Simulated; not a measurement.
# Rb_Al in AlN (F-43m), charge −1, part 2 of 2

Aim: the structure, spin and electronic states of Rb_Al in AlN (F-43m) with charge −1. The model is a cell of 54 host atoms with 1 Al taken out and 1 Rb put in.

Plane-wave PAW DFT, r2SCAN; relaxation and single points of a defect supercell at fixed charge in a uniform background.

So far: Set-up; Relaxation, r2SCAN.

### Step 3. Levels and charges at this geometry

Level of this step: plane-wave PAW DFT, r2SCAN; single point of a charged defect supercell on the structure relaxed with r2SCAN; PAW set soft_1.

The relaxed structure is kept and the sampling changed to a 2×2×2 shifted mesh. This run also reports how far each state near the gap is spread, and the spin density at the nuclei.

The sampling is now a 2×2×2 shifted mesh.

The input, qm1_M1.point/input.yaml:

```yaml
crystal:
  checkpoint: "../qm1_M1.relax.run"
  host: checkpoint
total_charge: -1
basis:
  ecutwfc: 500
  xc_grid: 2
hamiltonian:
  xc: r2scan
  pseudopotentials: { kind: paw, paw: { folder: soft_1 } }
kpoints:
  mp_grid: { grid: [2, 2, 2], shift: [0.5, 0.5, 0.5] }
magnetization:
  spin_polarized: true
  initial_magnetization: 1
  spin_locking: { lock_magnetization: hard }
scf:
  occupations: { method: fermi_dirac, width: 0.01 }
  max_iter: 80
output:
  forces: true
  eigenvalues: true
  charged_corrections:
    epsilon: 4.64
    static_epsilon: 8.51
    defect_position: [0.333333, 0.666667, 0.666667]
  eigenstates: { localisation: true }
  populations: true
  efg: {}
checkpoint:
  read: "../qm1_M1.relax.run"
  write: "../qm1_M1.point.run"
  compress: false
  write_wavefunctions: false
  write_every: 100000
```

Run with:

```
> dft run input.yaml --threads 4 --pin off --max-ram 7536MiB --backend cpu --events-out ev --progress --plain --runs-dir out
```

Numbers of over 12 decimals in the logs are rounded to 6 here.

The log of the run:

```text
[...]
crystal.checkpoint: the structure is that of <dir>, a `relax` run, at its step 8: its result, under r2scan at a charge of -1 e; 54 atoms read, 0 with a starting moment; crystal.structure_sha256 for this input is
Rb: output.efg is read without spin–orbit coupling, which moves field gradients at and beside such atoms by some per cent and up to a factor of two; PAW files take it under magnetization.noncollinear and magnetization.spin_orbit
[...]
Crystal: 54 atoms, lattice volume = 563.102 Å³
Basis set: ecut = 500 eV, 14331 PW (Γ), exchange–correlation on 144×144×144 points (8 copies of the dense FFT grid, shifted against one another)
Bands: 166, of which v1, the nominal top of the filled ones, is band 112 counted from 1 (111 counted from 0)
Symmetry: 1 space group operations
[...]
k-points: 4 of 8 (time reversal used)
[...]
Stability of the state it starts from, as read at its close in the collinear treatment: not read, because the mixer in use, unlike msr1, does not test its closes by its own steps (another_mixer); its run was given moments
Starting moments: Σ|m| = 1 μB on 54 of 54 sites; this step starts from the density that it was given
[...]
SCF iter  10: F=-27785.219774 eV  HF=-27785.219774 eV  |F-HF|=2.84e-9  |Δ(HF+E_count)|=   1.43e-8  Δρ=1.48e-6 (↑1.38e-6 ↓1.48e-6)  dr2=2.95e-8  dr2_τ=3.90e-10  dr2_m=5.12e-10  M=1.000 μB ∫|m|=1.158 μB  ethr=4.48e-11  ⟨swp⟩=8.2  Hψ=4748  notcnv=0
SCF 1 converged in 10 iterations: F = -27785.219774 eV  dr2 = 2.95e-8
[...]
this state was not tested for a lower state beside it, because the mixer in use, unlike msr1, does not test its closes by its own steps (another_mixer; see scf.mixing.algorithm and scf.lower_state_search)
SCF converged after 10 iterations
Magnetization: 1.0000 μB (112.0000 up, 111.0000 down)
Absolute magnetization: 1.1600 μB (∫|ρ↑−ρ↓|, with the PAW one-centre terms)
[...]
Per-site moments (μB) at R_I (Å): [(2.2994535349175608e-5, 0.781051), (-0.000414113, 0.782663), (-1.5028909036771224e-5, 0.780040), [... 51 left out ...]
Free energy (F): -27785.219774 eV
[...]
Internal energy: -27785.219774 eV  (E = F + TS)
E sigma→0 (E₀):  -27785.219774 eV
Fermi energy:    9.068335 (↑ 9.994882, ↓ 9.068335) eV
[...]
--- Forces (eV/Å), atoms counted from 1 ---
  atom   1  Al     0.02658016     0.05532630     0.05567194
  atom   2  N     -0.03429468    -0.03642159    -0.03837215
  [... 2 atoms left out ...]
  atom   5  Al     0.05418462     0.01619617     0.07978148
  [... 7 atoms left out ...]
  atom  13  Al     0.06134892     0.07255425     0.01648995
  [... 3 atoms left out ...]
  atom  17  Al     0.00764430     0.04235079     0.03797978
  atom  18  N     -0.12053190    -0.07101218    -0.07111083
  [... 10 atoms left out ...]
  atom  29  Al     0.04344187     0.01430073     0.04018353
  atom  30  N     -0.06635137    -0.12225343    -0.06636846
  [... 2 atoms left out ...]
  atom  33  Al     0.03626572     0.03787952     0.00119805
  atom  34  N     -0.07216309    -0.07172477    -0.11592597
  atom  35  Rb     0.16307371     0.16575047     0.16056414
  atom  36  N     -0.12038665    -0.12446733    -0.12012737
  [... 18 atoms left out ...]
  max |Σ_I F_I| component: 3.87e-2 eV/Å
--- PAW observables at the nuclei: V_zz in 10²¹ V/m², potentials from the cell's mean, atoms counted from 1 ---
  [... 8 lines on atoms farther from the defect left out ...]
  atom   5  Al V_zz =    +1.909732   η = 0.8258   by run symmetry: allowed
            electrostatic potential = -1231.690260 V   contact ρ = 10108.491748 e/Å³   contact ρ_s (e/Å³): all electrons -0.009885, valence -0.009838
  [... 14 lines on atoms farther from the defect left out ...]
  atom  13  Al V_zz =    +1.903104   η = 0.8335   by run symmetry: allowed
[...]
atom  17  Al V_zz =    -2.118234   η = 0.4640   by run symmetry: allowed
[...]
atom  18  N  V_zz =    -3.627791   η = 0.0039   by run symmetry: allowed
[...]
atom  29  Al V_zz =    -2.114754   η = 0.4614   by run symmetry: allowed
[...]
atom  30  N  V_zz =    -3.629938   η = 0.0038   by run symmetry: allowed
[...]
atom  33  Al V_zz =    -2.121791   η = 0.4656   by run symmetry: allowed
[...]
atom  34  N  V_zz =    -3.629264   η = 0.0040   by run symmetry: allowed
[...]
atom  35  Rb V_zz =    +5.576602   η = 0.0055   by run symmetry: allowed
[...]
atom  36  N  V_zz =    +5.922772   η = 0.0007   by run symmetry: allowed
[...]
--- Charged-cell corrections in eV (Makov–Payne, q = -1.000 e, ε = 4.640 of the electrons, 8.510 with the ions) ---
[...]
E_corr1          = +0.542727  (monopole, q²α_M/2εL)
  F Makov-Payne    = n/a  (the rows are of the electrons' constant alone; dft place-levels tells what screens the charge)
[...]
--- Band table (eV; the first three rows and the last of 8) ---
[...]
[... further k-points left out ...]
--- Löwdin populations: 54 sites ---
  site symbol       q [e]    m [muB]
     0     Al      1.8973     0.0002
     1      N      6.0501    -0.0005
  [... 2 atoms left out ...]
     4     Al      1.9217     0.0001
  [... 7 atoms left out ...]
    12     Al      1.9216     0.0001
  [... 3 atoms left out ...]
    16     Al      1.9170    -0.0025
    17      N      6.1663     0.0453
  [... 10 atoms left out ...]
    28     Al      1.9170    -0.0025
    29      N      6.1661     0.0453
  [... 2 atoms left out ...]
    32     Al      1.9170    -0.0024
    33      N      6.1664     0.0451
    34     Rb      7.8645     0.0622
    35      N      5.8794     0.7253
  [... 18 atoms left out ...]
  spilling = 0.008561 (of n_electrons = 223.000000)
```

It took 87 s on 4 threads of Arm Neoverse V2, shared host; peak memory 3 GiB; 5.7 min of CPU time.

Under r2SCAN at a 2×2×2 shifted mesh the largest force component on this structure is 0.17 eV/Å, so it isn't at rest in these settings.

States next to the filling edge at the first k-point, on the run's own zero (eigenstates.tsv). The participation number counts the atoms that a state is spread over, of 54; bands count from 0.

| spin | band | energy (eV) | occupation | participation | largest share on | share |
| --- | --- | --- | --- | --- | --- | --- |
| down | 105 | 6.774 | 1.00 | 14.5 | N30 | 0.11 |
| down | 106 | 6.922 | 1.00 | 19.7 | N30 | 0.09 |
| down | 107 | 6.923 | 1.00 | 19.7 | N54 | 0.11 |
| down | 108 | 7.595 | 1.00 | 7.5 | N34 | 0.20 |
| down | 109 | 8.614 | 1.00 | 4.6 | N34 | 0.41 |
| down | 110 | 8.616 | 1.00 | 4.5 | N30 | 0.39 |
| down | 111 | 9.447 | 0.00 | 2.9 | N36 | 0.57 |
| down | 112 | 11.970 | 0.00 | 48.7 | Al37 | 0.03 |
| down | 113 | 12.163 | 0.00 | 46.4 | Al15 | 0.04 |
| down | 114 | 12.164 | 0.00 | 46.4 | Al11 | 0.04 |
| down | 115 | 12.255 | 0.00 | 51.5 | N38 | 0.03 |
| up | 106 | 6.814 | 1.00 | 7.0 | N36 | 0.32 |
| up | 107 | 6.862 | 1.00 | 21.6 | N18 | 0.08 |
| up | 108 | 6.863 | 1.00 | 21.6 | N30 | 0.08 |
| up | 109 | 7.954 | 1.00 | 8.9 | N34 | 0.16 |
| up | 110 | 8.498 | 1.00 | 4.5 | N34 | 0.40 |
| up | 111 | 8.500 | 1.00 | 4.5 | N30 | 0.40 |
| up | 112 | 11.950 | 0.00 | 48.8 | Al37 | 0.03 |
| up | 113 | 12.160 | 0.00 | 46.4 | Al15 | 0.04 |
| up | 114 | 12.161 | 0.00 | 46.4 | Al11 | 0.04 |
| up | 115 | 12.220 | 0.00 | 51.7 | N38 | 0.03 |
| up | 116 | 12.752 | 0.00 | 45.3 | Al11 | 0.03 |

Under r2SCAN at the first k-point of a 2×2×2 shifted mesh, the highest filled state is spin down, spread over 5 of 54 atoms, and the lowest empty one, 0.83 eV above it, is spin down, spread over 3 of 54 atoms.

Valence electrons by atom (Löwdin), nearest atoms first, with the excess over far atoms of the same element, which can also hold differences between inequivalent host sites (the log counts sites from 0):

| atom | distance from the centre (Å) | electrons | excess |
| --- | --- | --- | --- |
| Rb35 | 0.25 | 7.865 | - |
| N18 | 2.25 | 6.166 | 0.108 |
| N34 | 2.25 | 6.166 | 0.108 |
| N30 | 2.26 | 6.166 | 0.108 |
| N36 | 2.51 | 5.879 | -0.179 |
| Al17 | 3.10 | 1.917 | 0.024 |
| Al33 | 3.11 | 1.917 | 0.024 |
| Al5 | 3.11 | 1.922 | 0.029 |

The largest moments in the atoms' spheres: N36 0.52, Rb35 0.07, N54 0.04, N32 0.04, N24 0.04, N30 0.03 μB.

Contact couplings A = (2/3) μ0 ge μB gN μN ρs / (2S h), for each element's most abundant magnetic isotope:

| atom | isotope | distance from the centre (Å) | contact spin density (e/Å³) | A (MHz) |
| --- | --- | --- | --- | --- |
| N36 | 14N | 2.51 | 0.784 | 37.6 |
| Rb35 | 85Rb | 0.25 | 0.406 | 26.0 |
| Al31 | 27Al | 3.19 | -0.0950 | -16.4 |
| Al53 | 27Al | 3.20 | -0.0950 | -16.4 |
| Al23 | 27Al | 3.19 | -0.0949 | -16.4 |
| Al33 | 27Al | 3.11 | 0.0241 | 4.2 |
| Al17 | 27Al | 3.10 | 0.0241 | 4.2 |
| Al29 | 27Al | 3.11 | 0.0238 | 4.1 |
| N54 | 14N | 4.75 | 0.0675 | 3.2 |
| N32 | 14N | 4.75 | 0.0675 | 3.2 |

From the caveats of place-levels on the r2SCAN run of this state at a 2×2×2 shifted mesh, each cut to its opening words:

- charge −1 (1 μB): its alignment with the host at atomic sites is doubtful: the mean over the far sites moves by +0.4279 eV from their farther parts to their nearer, more than [...]
- charge −1 (1 μB): its sublattices stand up to 0.0035 Å off the host's, which by the two runs' forces adds about +0.01 eV to its energy against the host's, and moves the band [...]
- charge −1 (1 μB): flagged: stability check not made

### Step 4. Summary of results

- charge: −1
- total moment: 1.00 μB, locked in the input
- energy gained in the first finished relaxation of this state as set up: 9.94 eV, from the randomly displaced start
- largest displacement from the ideal sites: 0.61 Å
- neighbours of Rb35: N 2.26, N 2.35, N 2.35, N 2.35, Al 3.00, Al 3.00, Al 3.00 Å
- correction by place-levels, image charge and alignment (r2SCAN): -0.01 eV
- move of Rb35 off its site: 0.24 Å
- highest filled state at the first k-point: spin down, spread over 5 of 54 atoms
- lowest empty state at the first k-point: 0.83 eV above it, spin down, spread over 3 of 54 atoms
- largest moment in an atom's sphere: 0.52 μB on N36

What this shows: At charge −1 the cell relaxes by 9.94 eV from its start (a figure that depends in part on that start) in its first finished relaxation; after the last one (r2SCAN) atoms stand up to 0.61 Å from the ideal sites; at the first k-point the highest filled state is spread over 5 of 54 atoms and the lowest empty one lies 0.83 eV above it. place-levels (r2SCAN) holds charge −1 at 1 μB, and puts (0/−1) at 2.05 eV and (−1/−2) at 2.96 eV above the valence top, with a gap of 3.92 eV. The energy fell by 9.942 eV from the randomly displaced start; against the sites as typed, N36 ends farthest off, by 0.61 Å, once the mean shift is taken out. Against a neutral run at the same places, place-levels reads the difference in charge as narrow (1.09 Å where it is widest against the cell, wide from 1.31 Å); the carrier so read can be that of either run. Keep in mind: r2SCAN makes the gap too small and tends to spread out bound carriers; force components of up to 0.17 eV/Å remain in a run at the final settings.

[Logs are printed without paths, hosts, clocks, repeated set-up lines and the standing remarks that a program may print on its own settings, such as how far it seeks lower states.]

[Hosts, paths, dates, database ids (printed as entryN), source tags and the programs' standing remarks are cut or masked in the printed files.]

[A defect's name tells the site on which it was built; relaxed atoms can leave that site.]

[For some hosts the program warned that the k-mesh of the response run may be too coarse for force constants and the static dielectric constant; such warnings are not shown here.]
